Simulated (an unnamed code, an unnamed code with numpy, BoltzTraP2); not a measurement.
# SnSe: Seebeck coefficient, 300 K against p-type doping, fitted and tested on a withheld row

The database entry behind the starting cell differs from later determinations by our own check (an axis about 0.9 % long against later determinations), so it need not match the best structure at ambient conditions.

System: SnSe, 4 Sn and 4 Se in the cell, space group Pnma. Cell as run: a = 11.420, b = 4.190, c = 4.460 Å, angles 90.0, 90.0, 90.0°, 8 atoms. From the study “SnSe: band edges, effective masses and transport”.

Method: DFT PBEsol, scalar-relativistic, plane waves, PAW (unnamed code). Settings shared by all rows: cutoff 420 eV, Gaussian occupations. Semilocal functionals usually give gaps that are too small, and light masses that are too light along with them. Spin–orbit coupling is left out, which can shift and split bands of the heavier elements.

Boltzmann transport in rigid bands with a constant relaxation time, without phonon drag. Mean of the diagonal.

Results; the value marked ? is withheld:

| p-type doping (cm⁻³) | Seebeck coefficient, 300 K (μV/K) |
| --- | --- |
| 1.000e17 | 606.1 |
| 1.000e18 | 409.1 |
| 3.000e18 | ? |
| 1.000e19 | 221.8 |
| 1.000e20 | 86.4 |
| 3.000e20 | 55.2 |
| 1.000e21 | 25.6 |

Q: Fit the rows given and predict the Seebeck coefficient, 300 K at p-type doping = 3.000e18 cm⁻³.

**Law.** For a non-degenerate semiconductor the Seebeck coefficient moves by (k/e) ln 10 = 198 μV/K for each decade of carriers, a straight line in log10 n. Only rows with |S| over 200 μV/K (a picked bound, near the onset of degeneracy) and past any maximum of |S| are used. In symbols, S = c0 + c1 log10 n, with Seebeck coefficient, 300 K in μV/K.

**Fit.** Least squares on 3 rows: the means are 18 for log10 n and 412.333 for the value; the sums about the means are Sxx = 2 and Sxy = -384.3. So c1 = Sxy/Sxx = -192.15 and c0 = 412.333 − c1 × 18 = 3871.03.

| p-type doping (cm⁻³) | log10 n | computed | fit | computed − fit |
| --- | --- | --- | --- | --- |
| 1.000e17 | 17 | 606.1 | 604.48 | 1.62 |
| 1.000e18 | 18 | 409.1 | 412.33 | -3.23 |
| 1.000e19 | 19 | 221.8 | 220.18 | 1.62 |

The slope is -192 μV/K a decade, 97 % of the non-degenerate 198.

**Prediction.** At p-type doping = 3.000e18 cm⁻³, log10 n = 18.477, so the law predicts 320.67 μV/K. The computed value is 317.0 μV/K, 3.67 below the prediction (1.1 % of it). The row lies between fitted rows, so this is an interpolation.

Wall times in the study that this comes from, which may hold more runs than are used here (unnamed code, PBEsol, SnSe, 8 atoms, cutoff 420 eV), all on 4 threads of Arm Neoverse V2, shared host:

| run | k-mesh | dense mesh | runs | wall time |
| --- | --- | --- | --- | --- |
| SCF | 2×4×4 | – | 1 | 3.6 s |
| relaxation of atoms | 4×6×6 | – | 1 | 64 s |
| SCF, dense-mesh levels and bands, from a saved state | 4×6×6 | 6×12×12 | 1 | 46 s |
| SCF and states at listed k-points, from a saved state | 4×6×6 | – | 3 | 24 to 50 s each |

Each time is that of one step. Some steps read the files of earlier runs, which need not all be listed here.

[Hosts, paths, dates, database ids (printed as entryN), source tags and the programs' standing remarks are cut or masked in the printed files.]
